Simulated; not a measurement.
**SrO (Fm-3m): Ga_Sr, q = −1**

Wanted: the geometry of Ga_Sr at charge −1 in SrO (Fm-3m), and the states that it brings. We take a cell of 54 host atoms with 1 Sr taken out and 1 Ga put in.

Main program and level: unnamed code; plane-wave PAW DFT, r2SCAN; relaxation and single points of a defect supercell at fixed charge in a uniform background.

## 1. Starting point

The cell holds 54 atoms: 26 Sr, 27 O and 1 Ga. Cell: a = 10.947 Å, b = 10.947 Å, c = 10.947 Å, α = 60.0°, β = 60.0°, γ = 60.0°. It derives from SrO (space group Fm-3m). Nearest the centre at fractional (0.500, 0.500, 0.500): Ga27 at 0.00 Å, O30 at 2.58 Å, O36 at 2.58 Å, O52 at 2.58 Å, O48 at 2.58 Å, O46 at 2.58 Å, O34 at 2.58 Å, Sr11 at 3.65 Å. The cell carries charge −1.

Screening for the image-charge correction: ε∞ = 3.86, ε0 = 21.43, computed on the host (DFPT, PBEsol, on the r2SCAN cell), and a cell off the functional's own equilibrium shifts the ionic part.

The cell's shortest repeat is 10.9 Å.

## 2. Relaxation, r2SCAN

Each atom starts 0.05 Å or so off its site in a random direction: a symmetric start keeps its symmetry, and would miss off-centre moves and Jahn–Teller distortions. Forces are taken at one point at (¼, ¼, ¼). The cell holds 1 electron more than the neutral one, with a uniform background that keeps it neutral on the whole.

The input, qm1.relax/input.yaml:

```yaml
crystal:
  lattice:
    - [0.0, 7.74040792, 7.74040792]
    - [7.74040792, 0.0, 7.74040792]
    - [7.74040792, 7.74040792, 0.0]
  atoms:
    - { symbol: Sr, position: [0.16666667, 0.16666667, 0.16666667] }
    - { symbol: O, position: [0.0, 0.0, 0.0] }
    - { symbol: Sr, position: [0.16666667, 0.16666667, 0.5] }
    - { symbol: O, position: [0.0, 0.0, 0.33333333] }
    - { symbol: Sr, position: [0.16666667, 0.16666667, 0.83333333] }
    - { symbol: O, position: [0.0, 0.0, 0.66666667] }
    - { symbol: Sr, position: [0.16666667, 0.5, 0.16666667] }
    - { symbol: O, position: [0.0, 0.33333333, 0.0] }
    - { symbol: Sr, position: [0.16666667, 0.5, 0.5] }
    - { symbol: O, position: [0.0, 0.33333333, 0.33333333] }
    - { symbol: Sr, position: [0.16666667, 0.5, 0.83333333] }
    - { symbol: O, position: [0.0, 0.33333333, 0.66666667] }
    - { symbol: Sr, position: [0.16666667, 0.83333333, 0.16666667] }
    - { symbol: O, position: [0.0, 0.66666667, 0.0] }
    - { symbol: Sr, position: [0.16666667, 0.83333333, 0.5] }
    - { symbol: O, position: [0.0, 0.66666667, 0.33333333] }
    - { symbol: Sr, position: [0.16666667, 0.83333333, 0.83333333] }
    - { symbol: O, position: [0.0, 0.66666667, 0.66666667] }
    - { symbol: Sr, position: [0.5, 0.16666667, 0.16666667] }
    - { symbol: O, position: [0.33333333, 0.0, 0.0] }
    - { symbol: Sr, position: [0.5, 0.16666667, 0.5] }
    - { symbol: O, position: [0.33333333, 0.0, 0.33333333] }
    - { symbol: Sr, position: [0.5, 0.16666667, 0.83333333] }
    - { symbol: O, position: [0.33333333, 0.0, 0.66666667] }
    - { symbol: Sr, position: [0.5, 0.5, 0.16666667] }
    - { symbol: O, position: [0.33333333, 0.33333333, 0.0] }
    - { symbol: Ga, position: [0.5, 0.5, 0.5] }
    - { symbol: O, position: [0.33333333, 0.33333333, 0.33333333] }
    - { symbol: Sr, position: [0.5, 0.5, 0.83333333] }
    - { symbol: O, position: [0.33333333, 0.33333333, 0.66666667] }
    - { symbol: Sr, position: [0.5, 0.83333333, 0.16666667] }
    - { symbol: O, position: [0.33333333, 0.66666667, 0.0] }
    - { symbol: Sr, position: [0.5, 0.83333333, 0.5] }
    - { symbol: O, position: [0.33333333, 0.66666667, 0.33333333] }
    - { symbol: Sr, position: [0.5, 0.83333333, 0.83333333] }
    - { symbol: O, position: [0.33333333, 0.66666667, 0.66666667] }
    - { symbol: Sr, position: [0.83333333, 0.16666667, 0.16666667] }
    - { symbol: O, position: [0.66666667, 0.0, 0.0] }
    - { symbol: Sr, position: [0.83333333, 0.16666667, 0.5] }
    - { symbol: O, position: [0.66666667, 0.0, 0.33333333] }
    - { symbol: Sr, position: [0.83333333, 0.16666667, 0.83333333] }
    - { symbol: O, position: [0.66666667, 0.0, 0.66666667] }
    - { symbol: Sr, position: [0.83333333, 0.5, 0.16666667] }
    - { symbol: O, position: [0.66666667, 0.33333333, 0.0] }
    - { symbol: Sr, position: [0.83333333, 0.5, 0.5] }
    - { symbol: O, position: [0.66666667, 0.33333333, 0.33333333] }
    - { symbol: Sr, position: [0.83333333, 0.5, 0.83333333] }
    - { symbol: O, position: [0.66666667, 0.33333333, 0.66666667] }
    - { symbol: Sr, position: [0.83333333, 0.83333333, 0.16666667] }
    - { symbol: O, position: [0.66666667, 0.66666667, 0.0] }
    - { symbol: Sr, position: [0.83333333, 0.83333333, 0.5] }
    - { symbol: O, position: [0.66666667, 0.66666667, 0.33333333] }
    - { symbol: Sr, position: [0.83333333, 0.83333333, 0.83333333] }
    - { symbol: O, position: [0.66666667, 0.66666667, 0.66666667] }
  host:
    repeats: [3, 3, 3]
    atoms:
      - { symbol: Sr, position: [0.5, 0.5, 0.5] }
      - { symbol: O, position: [0.0, 0.0, 0.0] }
total_charge: -1
basis:
  ecutwfc: 500
  xc_grid: 2
hamiltonian:
  xc: r2scan
  pseudopotentials: { kind: paw, paw: { folder: soft_1 } }
kpoints:
  mp_grid: { grid: [1, 1, 1], shift: [0.25, 0.25, 0.25] }
scf:
  occupations: { method: fixed }
  max_iter: 80
output:
  forces: true
  charged_corrections:
    epsilon: 3.86
    static_epsilon: 21.43
    defect_position: [0.5, 0.5, 0.5]
relax:
  f_tol: 0.02
  max_steps: 80
  random_displacement: { amplitude: 0.05, seed: 9964 }
checkpoint:
  write: "../qm1.relax.run"
  compress: false
  write_wavefunctions: true
  write_every: 100000
```

Started as:

```bash
dft run input.yaml --threads 4 --pin off --max-ram 15073MiB --backend cpu --events-out ev --progress --plain --runs-dir out
```

Numbers of over 12 decimals in the logs are rounded to 6 here.

The log of the run:

```text
[... repeated set-up lines and file paths are left out, and long positions are rounded to six places ...]
Engine: dft, aarch64-unknown-linux-gnu
Pseudopotentials: kind: paw
Pseudopotential: Sr, paw, valence charge 10, recommended cutoff 500 eV (meta_gga), soft_1/Sr.paw
Pseudopotential: O, paw, valence charge 6, recommended cutoff 500 eV (meta_gga), soft_1/O.paw
Pseudopotential: Ga, paw, valence charge 13, recommended cutoff 500 eV (meta_gga), soft_1/Ga.paw
Functional definition: r2SCAN
  parameter k0 = 0.174
  parameter k1 = 0.065
  parameter a1 = 4.9479
  exchange = r2scan_x(k0 = k0, k1 = k1, a1 = a1)
  correlation = r2scan_c
Crystal: 54 atoms, lattice volume = 927.516 Å³
Basis set: ecut = 500 eV, 23505 PW (Γ), exchange–correlation on 160×160×160 points (8 copies of the dense FFT grid, shifted against one another)
Bands: 272, of which v1, the nominal top of the filled ones, is band 218 counted from 1 (217 counted from 0)
Symmetry: 1 space group operations
k-points: 1
Non-local potential: Sr, projectors of the file, l = 0: 3, l = 1: 2, l = 2: 2
Non-local potential: O, projectors of the file, l = 0: 2, l = 1: 2, l = 2: 1
Non-local potential: Ga, projectors of the file, l = 0: 2, l = 1: 2, l = 2: 3, l = 3: 1
PAW form: soft (Blöchl's): semilocal exchange-correlation on the pseudo side does not see the compensation charge
PAW frozen core: Sr, regenerated for the run's functional (the file was generated under x = pbe(κ = 0.804, μ = 0.219515), c = pbe(β = 0.066725))
PAW frozen core: O, regenerated for the run's functional (the file was generated under x = pbe(κ = 0.804, μ = 0.219515), c = pbe(β = 0.066725))
PAW frozen core: Ga, regenerated for the run's functional (the file was generated under x = pbe(κ = 0.804, μ = 0.219515), c = pbe(β = 0.066725))
PAW one-centre angular grid: Sr, 302 points (default); XC on 160 Gauss nodes
PAW one-centre angular grid: O, 302 points (default); XC on 160 Gauss nodes
PAW one-centre angular grid: Ga, 590 points (default); XC on 160 Gauss nodes
Initial density: superposition of atomic densities (chi_scale 0.1, normalization cell, long waves kept (reshape's long-wave potential 0.18 eV rms))
Initial wavefunctions: pseudopotential atomic-orbital guess
Functional: x = r2scan, c = r2scan; τ floored in thin density (d = 2e-4 eV/Å³)
SCF iter   1: F=—  HF=-111652.750344 eV  |F-HF|=—  |Δ(HF+E_count)|=         —  Δρ=7.75e-2  dr2=4.82e1  dr2_τ=1.89e0  ethr=3.10e-3  ⟨swp⟩=12.0  Hψ=1571  notcnv=0  defer=53
preconditioner: auto → Resta (q_TF=auto, 2.406 Å⁻¹)  ε∞=3.2  [insulator: Δε(μ)=0.283 eV  Ē_g=15.939 eV  n_scr=228 (ndim 8)  ℏωp=23.9 eV  f_vac=0.000  ε∞_Penn≈3.2]
SCF iter   2: F=—  HF=-111650.569625 eV  |F-HF|=—  |Δ(HF+E_count)|=    2.18e0  Δρ=3.16e-2  dr2=1.15e1  dr2_τ=1.62e0  ethr=3.10e-3  ⟨swp⟩=4.0  Hψ=543  notcnv=0  defer=50
SCF iter   3: F=—  HF=-111650.025302 eV  |F-HF|=—  |Δ(HF+E_count)|=   5.44e-1  Δρ=1.57e-2  dr2=2.62e0  dr2_τ=1.15e-1  ethr=2.64e-3  ⟨swp⟩=2.0  Hψ=335  notcnv=0  defer=51
SCF iter   4: F=—  HF=-111650.902176 eV  |F-HF|=—  |Δ(HF+E_count)|=   8.77e-1  Δρ=5.65e-3  dr2=2.23e-1  dr2_τ=2.98e-2  ethr=6.02e-4  ⟨swp⟩=4.0  Hψ=426  notcnv=0  defer=51
SCF iter   5: F=—  HF=-111650.912979 eV  |F-HF|=—  |Δ(HF+E_count)|=   1.08e-2  Δρ=3.13e-3  dr2=8.18e-2  dr2_τ=9.29e-3  ethr=5.11e-5  ⟨swp⟩=5.0  Hψ=467  notcnv=0  defer=52
SCF iter   6: F=—  HF=-111650.902267 eV  |F-HF|=—  |Δ(HF+E_count)|=   1.07e-2  Δρ=5.23e-4  dr2=1.70e-3  dr2_τ=2.04e-4  ethr=1.88e-5  ⟨swp⟩=2.0  Hψ=396  notcnv=0  defer=52
SCF iter   7: F=—  HF=-111650.905473 eV  |F-HF|=—  |Δ(HF+E_count)|=   3.21e-3  Δρ=1.98e-4  dr2=2.90e-4  dr2_τ=3.15e-5  ethr=3.91e-7  ⟨swp⟩=3.0  Hψ=448  notcnv=0  defer=52
SCF iter   8: F=—  HF=-111650.905488 eV  |F-HF|=—  |Δ(HF+E_count)|=   1.51e-5  Δρ=1.01e-4  dr2=7.77e-5  dr2_τ=9.27e-6  ethr=6.64e-8  ⟨swp⟩=3.0  Hψ=401  notcnv=0  defer=52
SCF iter   9: F=-111650.905482 eV  HF=-111650.905485 eV  |F-HF|=3.10e-6  |Δ(HF+E_count)|=   3.33e-6  Δρ=2.88e-5  dr2=6.00e-6  dr2_τ=3.06e-7  ethr=2.29e-9  ⟨swp⟩=5.0  Hψ=1108  notcnv=0
SCF 1 converged in 9 iterations: F = -111650.905482 eV  dr2 = 6.00e-6
  greatest PAW one-centre occupation: 0.995 electrons in one spin orbital (limit 2), on the Ga atom at site 26 (counted from 0), in its partial waves of l = 2
relax step   1: F+E_penalty+E_count = -111650.90548151 eV  Δ(F+E_penalty+E_count) = +0.000e0 eV  max|allowed force component| = 1.158e0 eV/Å  Δτ_max = 0.0000 Å  (9 SCF iters, dr2 threshold 1.00e-5 eV, accepted)
[... the SCF cycles and remarks between the steps are left out from here to the last step ...]
relax step   2: F+E_penalty+E_count = -111650.90877854 eV  Δ(F+E_penalty+E_count) = -3.297e-3 eV  max|allowed force component| = 1.397e0 eV/Å  Δτ_max = 0.1948 Å  (7 SCF iters, dr2 threshold 8.38e-5 eV, accepted)
relax step   3: F+E_penalty+E_count = -111651.85338278 eV  Δ(F+E_penalty+E_count) = -9.446e-1 eV  max|allowed force component| = 7.856e-2 eV/Å  Δτ_max = 0.1066 Å  (6 SCF iters, dr2 threshold 1.00e-4 eV, accepted)
relax step   4: F+E_penalty+E_count = -111651.85365209 eV  Δ(F+E_penalty+E_count) = -2.693e-4 eV  max|allowed force component| = 7.878e-2 eV/Å  Δτ_max = 0.0044 Å  (7 SCF iters, accepted)
relax step   5: F+E_penalty+E_count = -111651.85680200 eV  Δ(F+E_penalty+E_count) = -3.150e-3 eV  max|allowed force component| = 2.949e-2 eV/Å  Δτ_max = 0.0519 Å  (8 SCF iters, accepted)
relax step   6: F+E_penalty+E_count = -111651.85802381 eV  Δ(F+E_penalty+E_count) = -1.222e-3 eV  max|allowed force component| = 4.987e-2 eV/Å  Δτ_max = 0.0188 Å  (7 SCF iters, accepted)
relax step   7: F+E_penalty+E_count = -111651.85833559 eV  Δ(F+E_penalty+E_count) = -3.118e-4 eV  max|allowed force component| = 4.733e-2 eV/Å  Δτ_max = 0.0033 Å  (5 SCF iters, accepted)
relax step   8: F+E_penalty+E_count = -111651.85932732 eV  Δ(F+E_penalty+E_count) = -9.917e-4 eV  max|allowed force component| = 4.977e-2 eV/Å  Δτ_max = 0.0122 Å  (5 SCF iters, dr2 threshold 2.02e-6 eV, accepted)
relax step   9: F+E_penalty+E_count = -111651.86164999 eV  Δ(F+E_penalty+E_count) = -2.323e-3 eV  max|allowed force component| = 5.607e-2 eV/Å  Δτ_max = 0.0200 Å  (6 SCF iters, dr2 threshold 2.23e-6 eV, accepted)
relax step  10: F+E_penalty+E_count = -111651.86825486 eV  Δ(F+E_penalty+E_count) = -6.605e-3 eV  max|allowed force component| = 6.258e-2 eV/Å  Δτ_max = 0.0483 Å  (6 SCF iters, dr2 threshold 3.14e-6 eV, accepted)
relax step  11: F+E_penalty+E_count = -111651.86913835 eV  Δ(F+E_penalty+E_count) = -8.835e-4 eV  max|allowed force component| = 6.106e-2 eV/Å  Δτ_max = 0.0076 Å  (5 SCF iters, dr2 threshold 3.92e-6 eV, accepted)
relax step  12: F+E_penalty+E_count = -111651.87709951 eV  Δ(F+E_penalty+E_count) = -7.961e-3 eV  max|allowed force component| = 1.203e-1 eV/Å  Δτ_max = 0.1952 Å  (7 SCF iters, dr2 threshold 3.55e-6 eV, accepted)
relax step  13: F+E_penalty+E_count = -111651.88336575 eV  Δ(F+E_penalty+E_count) = -6.266e-3 eV  max|allowed force component| = 4.477e-2 eV/Å  Δτ_max = 0.0651 Å  (6 SCF iters, dr2 threshold 1.38e-5 eV, accepted)
relax step  14: F+E_penalty+E_count = -111651.88390898 eV  Δ(F+E_penalty+E_count) = -5.432e-4 eV  max|allowed force component| = 3.919e-2 eV/Å  Δτ_max = 0.0094 Å  (7 SCF iters, accepted)
SCF iter   1: F=—  HF=-111651.875477 eV  |F-HF|=—  |Δ(HF+E_count)|=         —  Δρ=7.23e-4  dr2=4.89e-3  dr2_τ=3.00e-2  ethr=9.54e-6  ⟨swp⟩=6.0  Hψ=572  notcnv=0  defer=52
SCF iter   2: F=—  HF=-111651.883677 eV  |F-HF|=—  |Δ(HF+E_count)|=   8.20e-3  Δρ=3.85e-4  dr2=1.16e-3  dr2_τ=1.35e-4  ethr=1.12e-6  ⟨swp⟩=3.0  Hψ=572  notcnv=0  defer=52
SCF iter   3: F=—  HF=-111651.883476 eV  |F-HF|=—  |Δ(HF+E_count)|=   2.01e-4  Δρ=1.62e-4  dr2=2.90e-4  dr2_τ=2.13e-5  ethr=2.65e-7  ⟨swp⟩=2.0  Hψ=416  notcnv=0  defer=51
SCF iter   4: F=—  HF=-111651.883431 eV  |F-HF|=—  |Δ(HF+E_count)|=   4.56e-5  Δρ=4.69e-5  dr2=1.99e-5  dr2_τ=1.92e-6  ethr=6.65e-8  ⟨swp⟩=2.0  Hψ=335  notcnv=0  defer=51
SCF iter   5: F=—  HF=-111651.885205 eV  |F-HF|=—  |Δ(HF+E_count)|=   1.77e-3  Δρ=1.91e-5  dr2=3.14e-6  dr2_τ=2.09e-7  ethr=4.56e-9  ⟨swp⟩=2.0  Hψ=416  notcnv=0  defer=47
SCF iter   6: F=—  HF=-111651.885206 eV  |F-HF|=—  |Δ(HF+E_count)|=   1.35e-6  Δρ=1.27e-5  dr2=1.27e-6  dr2_τ=1.41e-7  ethr=7.21e-10  ⟨swp⟩=2.0  Hψ=417  notcnv=0  defer=47
SCF iter   7: F=-111651.885206 eV  HF=-111651.885206 eV  |F-HF|=1.24e-9  |Δ(HF+E_count)|=   2.13e-7  Δρ=2.70e-6  dr2=4.72e-8  dr2_τ=5.44e-9  ethr=2.29e-11  ⟨swp⟩=4.0  Hψ=1129  notcnv=0
SCF 15 converged in 7 iterations: F = -111651.885206 eV  dr2 = 4.72e-8
relax step  15: F+E_penalty+E_count = -111651.88520597 eV  Δ(F+E_penalty+E_count) = -1.297e-3 eV  max|allowed force component| = 1.347e-2 eV/Å  Δτ_max = 0.0204 Å  (7 SCF iters, accepted)
NSCF: frozen V_eff on 1 k-points
the band table was solved once a step of the walk had ended and its energy, with any forces and stress, was formed, with the checks that follow a solve (1400 applications of the Hamiltonian). They found nothing against the state; [...]
iter 1 solved again at ethr=1.09e-11 eV; its pass at ethr=3.10e-3 eV (dr2=4.76e-8 eV) is discarded
SCF iter   1: F=—  HF=-111651.885206 eV  |F-HF|=—  |Δ(HF+E_count)|=         —  Δρ=2.70e-6  dr2=4.75e-8  dr2_τ=5.47e-9  ethr=1.09e-11  ⟨swp⟩=1.0  Hψ=755  notcnv=0
SCF iter   2: F=-111651.885206 eV  HF=-111651.885206 eV  |F-HF|=4.66e-9  |Δ(HF+E_count)|=   7.38e-9  Δρ=1.44e-6  dr2=1.41e-8  dr2_τ=1.18e-9  ethr=1.09e-11  ⟨swp⟩=4.0  Hψ=740  notcnv=0
SCF 16 converged in 2 iterations: F = -111651.885206 eV  dr2 = 1.41e-8
NSCF: frozen V_eff on 1 k-points
the band table was solved once a step of the walk had ended and its energy, with any forces and stress, was formed, with the checks that follow a solve (965 applications of the Hamiltonian). They found nothing against the state; [...]
SCF converged after 2 iterations
Free energy (F): -111651.885206 eV
Harris-Foulkes:  -111651.885206 eV  (|F-HF|=4.66e-9)
Internal energy: -111651.885206 eV  (E = F + TS)
E sigma→0 (E₀):  -111651.885206 eV
Fermi energy:    8.944661 eV
--- Per-component energies (eV) ---
  E_band       = -1936.774771
  E_kinetic    = 10837.679865
  E_local      = -24979.400409  (includes V_loc(G=0)·N_el)
  E_nonlocal   = 7345.907573
  E_hartree    = 7256.404052
  E_xc         = -6328.401814
  E_vxc        = -7345.393652  (∫ρ·V_xc dr)
  E_paw        = -76941.175648  (= ΣΔE_a)
  E_vpaw       = -2730.401063  (= ΣTr[D̂ρ^β])
  E_aug_tail   = 0.007353  (compensation charges beyond the density's cutoff)
  E_vtau       = 422.015632  (kinetic-family band-sum trace: ∫τ·v_τ [+ j·A + Jᵃ·Aᵃ] dr)
  E_ewald      = -28837.593760
  E_core_change = -5.312417  (= ΣΔE_core)
  E_smearing   = -0.000000  (= −TS)
  E_closure    = -0.000000  (closes the sum)
  E_deformation_potential = -18.325291  (in the stress; not in F)
  Σ components = -111651.885206   (vs F -111651.885206, Δ=0.00e0)
--- Forces (eV/Å), atoms counted from 1 ---
  atom   1  Sr     0.00044704    -0.00148435     0.00033244
  atom   2  O     -0.00153415    -0.00258315     0.00170853
  [... 6 atoms left out ...]
  atom   9  Sr     0.00178348     0.00168528     0.00251063
  [... 1 atom left out ...]
  atom  11  Sr     0.00063651    -0.00046977    -0.00254854
  [... 3 atoms left out ...]
  atom  15  Sr    -0.00276453     0.00068741     0.00048018
  [... 11 atoms left out ...]
  atom  27  Ga     0.00087896     0.00596863    -0.00030187
  [... 2 atoms left out ...]
  atom  30  O     -0.00548053     0.00058958    -0.00500506
  [... 3 atoms left out ...]
  atom  34  O      0.00089945    -0.01352276    -0.00069906
  [... 1 atom left out ...]
  atom  36  O      0.00281439     0.00006378     0.00586985
  [... 9 atoms left out ...]
  atom  46  O     -0.00838757    -0.00132247    -0.00495509
  [... 1 atom left out ...]
  atom  48  O     -0.00326947    -0.00232976     0.00464783
  [... 3 atoms left out ...]
  atom  52  O      0.00633607     0.00036053     0.00438379
  [... 2 atoms left out ...]
  max |Σ_I F_I| component: 3.11e-3 eV/Å
--- Charged-cell corrections in eV (Makov–Payne, q = -1.000 e, ε = 21.430) ---
  F (periodic)     = -111651.885206  (uncorrected; the corrections below are reported, never added to it)
  E_corr1          = +0.099502  (monopole, q²α_M/2εL)
  F Makov-Payne    = -111651.785704  (F + E_corr1; no measured alignment; for a localised charge, not one spread in a band: unchecked)
  no potential alignment in this run, which stands beside a crystal: run the host's input off dft write-host-input, and read the two finished runs by dft place-levels (neither reads a slab, a wire or a sheet, whose cell leaves a vacuum)
--- Band table (eV) ---
  k-point 0: bands = ["-26.0541", "-26.0088", "-25.9932", "-25.9880", [... 264 left out ...] "15.3889", "15.4365", "15.4487", "15.5606"]
--- Relaxed structure (15 steps of the walk, 15 accepted, 0 SCFs on fresh bases) ---
  F+E_penalty+E_count = -111651.88520597 eV   max|allowed force component| = 1.347e-2 eV/Å
  atoms:
    - { symbol: Sr, position: [0.168191, 0.166325, 0.165185] }
    - { symbol: O, position: [-0.007836, -0.000149, 0.008693] }
    [... 6 atoms left out ...]
    - { symbol: Sr, position: [0.175098, 0.498514, 0.500286] }
    [... 1 atom left out ...]
    - { symbol: Sr, position: [0.177101, 0.500307, 0.823059] }
    [... 3 atoms left out ...]
    - { symbol: Sr, position: [0.174894, 0.827087, 0.500277] }
    [... 11 atoms left out ...]
    - { symbol: Ga, position: [0.530960, 0.501641, 0.467267] }
    [... 2 atoms left out ...]
    - { symbol: O, position: [0.317296, 0.316060, 0.683021] }
    [... 3 atoms left out ...]
    - { symbol: O, position: [0.326104, 0.678429, 0.318235] }
    [... 1 atom left out ...]
    - { symbol: O, position: [0.317209, 0.684529, 0.682803] }
    [... 9 atoms left out ...]
    - { symbol: O, position: [0.669278, 0.340687, 0.330718] }
    [... 1 atom left out ...]
    - { symbol: O, position: [0.682682, 0.320904, 0.676007] }
    [... 3 atoms left out ...]
    - { symbol: O, position: [0.668575, 0.659987, 0.330836] }
    [... 2 atoms left out ...]
```

It took 5 min on 4 threads of Arm Neoverse V1, shared host; peak memory 2.3 GiB; 19 min of CPU time.

Relaxation path:

```csv
step,energy less that of the first step (eV),largest force component (eV/Å)
1,0.0000,1.1577
2,-0.0033,1.3971
3,-0.9479,0.0786
4,-0.9482,0.0788
5,-0.9513,0.0295
6,-0.9525,0.0499
7,-0.9529,0.0473
8,-0.9538,0.0498
9,-0.9562,0.0561
10,-0.9628,0.0626
11,-0.9637,0.0611
12,-0.9716,0.1203
13,-0.9779,0.0448
14,-0.9784,0.0392
15,-0.9797,0.0135
```

The atoms that moved most (Å, from the sites as typed, ahead of the random displacement, the mean shift of all atoms taken out):

```csv
atom,dx,dy,dz,length
Ga27,-0.239,-0.015,0.245,0.343
O30,-0.006,0.001,-0.265,0.265
O36,0.264,-0.002,0.006,0.265
O48,-0.023,0.195,0.020,0.197
O34,-0.025,-0.174,0.028,0.178
Sr11,-0.076,0.000,0.076,0.107
O2,0.067,0.005,-0.069,0.097
Sr29,-0.051,-0.066,0.008,0.084
```

The largest force component ends at 0.0135 eV/Å, within the tolerance of 0.02 eV/Å. The energy fell by 0.98 eV, counted from the randomly displaced start.

Neighbours of Ga27 at the end:

```csv
atom,distance (Å)
O52,2.297
O46,2.309
O34,2.756
O48,2.808
O36,3.093
O30,3.099
Sr43,3.354
Sr31,3.474
Sr25,3.476
Sr45,3.489
Sr39,3.494
```

[end of part 1 of 2]

[Logs are printed without paths, hosts, clocks, repeated set-up lines and the standing remarks that a program may print on its own settings, such as how far it seeks lower states.]

[Hosts, paths, dates, database ids (printed as entryN), source tags and the programs' standing remarks are cut or masked in the printed files.]

[A defect's name tells the site on which it was built; relaxed atoms can leave that site.]

[For some hosts the program warned that the k-mesh of the response run may be too coarse for force constants and the static dielectric constant; such warnings are not shown here.]
